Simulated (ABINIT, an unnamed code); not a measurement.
# How the form of the self-energy moves the gap of PtSeS (P3m1), part 2 of 2

Wanted: the gap of PtSeS (P3m1) under several approximations, with cost.

ABINIT 10.8.3; LDA and many-body steps on it, plane waves. Known limits of the many-body steps: not at the basis limit; exchange with frozen shells missing; no spin polarisation; d states lean on the start; no spin-orbit coupling; coarse k mesh.

So far. Step 5 (G0W0, Hybertsen-Louie plasmon pole): Against G0W0 in ABINIT (3×3×2 mesh, 62 bands, screening to 114.3 eV, Godby-Needs plasmon pole), the gap moves by +0.193 eV. Step 6 (G0W0, von der Linden-Horsch plasmon pole): Against G0W0 in ABINIT (3×3×2 mesh, 62 bands, screening to 114.3 eV, Godby-Needs plasmon pole), the gap moves by +0.192 eV.

**7. One-shot COHSEX**

This step: one-shot COHSEX on LDA, plane waves, norm-conserving pseudopotentials.

The input, run.abi:

```
acell 3*1.0 Angstrom
rprim 
  3.682483399834 -0.000000000008 0.000000000000
  -1.841241699910 3.189124173275 0.000000000000
  0.000000000000 0.000000000000 5.426380000000
ntypat 3
znucl 78 34 16
natom 3
typat 1 2 3
xred 
  0.333333333333 0.666666666667 0.008069000000
  -0.000000000000 0.000000000000 0.761670000000
  0.666666666667 0.333333333333 0.230261000000
pp_dirpath "pseudos"
pseudos "Pt.upf, Se.upf, S.upf"
ecut 39
ngkpt 3 3 2
nshiftk 1
shiftk 0 0 0
kptopt 1
chksymbreak 0
istwfk *1
occopt 1
irdwfk 1
optdriver 4
nband 62
gwcalctyp 7
ecutsigx 39
symsigma 1
nkptgw 2
kptgw 
  0.0000000000 0.0000000000 0.0000000000
  0.3333333333 0.3333333333 0.0000000000
bdgw 
  18 22
  19 22
ecuteps 4.2
irdscr 1
indata_prefix "in"
outdata_prefix "out"
tmpdata_prefix "tmp"
```

The run is started by

```sh
$ OMP_NUM_THREADS=1 mpirun -n 4 abinit run.abi > log
```

Numbers of over 12 decimals in the logs are rounded to 6 here.

The log of the run:

```text
.Version 10.8.3 of ABINIT. v10.8.2 released Aug 2026.

 Symmetries : space group P3 m 1 (#156); Bravais hP (primitive hexag.)
[... echo of the input left out ...]
== DATASET  1 ==================================================================
-   mpi_nproc: 4, omp_nthreads: 1 (-1 if OMP is not activated)

--- !DatasetInfo
iteration_state: {dtset: 1, }
dimensions: {natom: 3, nkpt: 6, mband: 62, nsppol: 1, nspinor: 1, nspden: 1, mpw: 5057, }
cutoff_energies: {ecut:  39.0, pawecutdg:  -1.0, }
[...]
Band     E0 <VxcDFT>   SigX SigC(E0)      Z dSigC/dE  Sig(E)    E-E0       E
[...]
21   6.694 -16.846 -13.479  -4.120   1.000   0.000 -17.599  -0.753   5.941
       22   6.995 -16.792 -13.328  -4.245   1.000   0.000 -17.573  -0.781   6.214

== END DATASET(S) ==============================================================
================================================================================

 -outvars: echo values of variables after computation  --------
           etotal      0.0000000000E+00
            nband          62
             nkpt           6
          spgroup         156
 [... the other variables as echoed above ...]

 Calculation completed.
```

Numbers from this step:

| Property | Result |
| --- | --- |
| quasiparticle gap on the points computed | 1.749 eV |
| starting gap on the mesh | 0.3864 eV |
| k of the valence top | 0, 0, 0 |
| k of the conduction bottom | 0.3333, 0.3333, 0 |
| least direct quasiparticle gap on the computed points | 2.691 eV |

Against G0W0 in ABINIT (3×3×2 mesh, 62 bands, screening to 114.3 eV, Godby-Needs plasmon pole), the gap moves by +0.344 eV.

**8. One-shot Hartree-Fock**

This step: one-shot Hartree-Fock on LDA, plane waves, norm-conserving pseudopotentials.

Edit run.abi of step 7 so:

```diff
@@ -25,4 +25,4 @@
 optdriver 4
-nband 62
-gwcalctyp 7
+nband 24
+gwcalctyp 5
 ecutsigx 39
@@ -36,4 +36,4 @@
   19 22
-ecuteps 4.2
-irdscr 1
+ixc_sigma 40
+fftgw 31
 indata_prefix "in"
```

The log of the run:

```text
.Version 10.8.3 of ABINIT. v10.8.2 released Aug 2026.

 Symmetries : space group P3 m 1 (#156); Bravais hP (primitive hexag.)
[... echo of the input left out ...]
== DATASET  1 ==================================================================
-   mpi_nproc: 4, omp_nthreads: 1 (-1 if OMP is not activated)

--- !DatasetInfo
iteration_state: {dtset: 1, }
dimensions: {natom: 3, nkpt: 6, mband: 24, nsppol: 1, nspinor: 1, nspden: 1, mpw: 5057, }
cutoff_energies: {ecut:  39.0, pawecutdg:  -1.0, }
[...]
Band     E0 <VxcDFT>   SigX SigC(E0)      Z dSigC/dE  Sig(E)    E-E0       E
[...]
21   6.694 -16.846 -13.479   0.000   1.000   0.000 -13.479   3.367  10.061
       22   6.995 -16.792 -13.328   0.000   1.000   0.000 -13.328   3.464  10.459

== END DATASET(S) ==============================================================
================================================================================

 -outvars: echo values of variables after computation  --------
           etotal      0.0000000000E+00
            nband          24
             nkpt           6
          spgroup         156
 [... the other variables as echoed above ...]

 Calculation completed.
```

Numbers from this step:

* quasiparticle gap on the points computed: 5.419 eV
* starting gap on the mesh: 0.3864 eV
* k of the valence top: 0, 0, 0
* k of the conduction bottom: 0.3333, 0.3333, 0
* least direct quasiparticle gap on the computed points: 6.826 eV

Against G0W0 in ABINIT (3×3×2 mesh, 62 bands, screening to 114.3 eV, Godby-Needs plasmon pole), the gap moves by +4.014 eV.

**9. Side by side**

```tsv
run	mesh	bands	screening cutoff (eV)	DFT gap (eV)	gap on the mesh (eV)	direct (eV)	ε∞ used
G0W0, Godby-Needs plasmon pole	3×3×2	62	114.3	0.386	1.405	2.282	12.83
G0W0, Hybertsen-Louie plasmon pole	3×3×2	62	114.3	0.386	1.598	2.495	12.83
G0W0, von der Linden-Horsch plasmon pole	3×3×2	62	114.3	0.386	1.597	2.373	12.83
one-shot COHSEX	3×3×2	62	114.3	0.386	1.749	2.691	12.83
one-shot Hartree-Fock	3×3×2	-	-	0.386	5.419	6.826	-
```

**10. Results**

| Property | Result |
| --- | --- |
| G0W0, Godby-Needs plasmon pole | 1.405 eV |
| G0W0, Hybertsen-Louie plasmon pole | 1.598 eV |
| G0W0, von der Linden-Horsch plasmon pole | 1.597 eV |
| one-shot COHSEX | 1.749 eV |
| one-shot Hartree-Fock | 5.419 eV |
| known limits | not at the basis limit; exchange with frozen shells missing; no spin polarisation; d states lean on the start; no spin-orbit coupling; coarse k mesh |

G0W0, Hybertsen-Louie plasmon pole: +0.193 eV against G0W0, Godby-Needs plasmon pole. G0W0, von der Linden-Horsch plasmon pole: +0.192 eV against G0W0, Godby-Needs plasmon pole. One-shot COHSEX: +0.344 eV against G0W0, Godby-Needs plasmon pole. One-shot Hartree-Fock: +4.014 eV against G0W0, Godby-Needs plasmon pole. Bare exchange alone opens the gap to 5.42 eV; against G0W0, correlation takes back 4.01 eV. Static COHSEX lies above G0W0: it lacks the factor Z and overstates the Coulomb hole of the filled states. Bands and cutoff are finite, so the gap is not at the basis limit. The miss can reach some tenths of an eV and take either sign; the mesh is an error of its own. In the G0W0 runs levels were corrected at 2 k points alone, so a gap called «on the mesh» is the least over those, and an edge elsewhere would be missed. The 3×3×2 mesh is coarse for this cell, which bears on the long-range parts of exchange and screening. The norm-conserving file of at least one element keeps a d shell over frozen s and p shells of the same row. Exchange with those shells is missing from the self-energy, an error of 0.3 to 0.9 eV in cases checked, whose sign depends on which edge lies on those atoms. The runs have no spin polarisation. For a closed low-spin shell that is the natural state; where a d or f shell is open it is a constraint, and the gap is then not the crystal's own. With d states at the gap, one-shot GW leans hard on its start. The many-body steps are scalar-relativistic: spin-orbit coupling is not in them.

[Paths, hosts, dates, memory and timing lines, banners, echoed tables and standing remarks are left out of the program output.]

[Logs are printed without paths, hosts, clocks, repeated set-up lines and the standing remarks that a program may print on its own settings, such as how far it seeks lower states.]

[Runs of the session that timed out or met a known fault of the program may be left out.]

[Hosts, paths, dates, database ids (printed as entryN), source tags and the programs' standing remarks are cut or masked in the printed files.]

[G0W0 gaps are taken among the corrected bands and points alone; a level outside them can change the order at an edge.]

[Where the unnamed code stands beside ABINIT at settings called matched, ABINIT's density can come from a denser mesh and the files from another edition; pairs whose starting gaps differed by over 0.03 eV were left out, so agreement reads better than it is.]
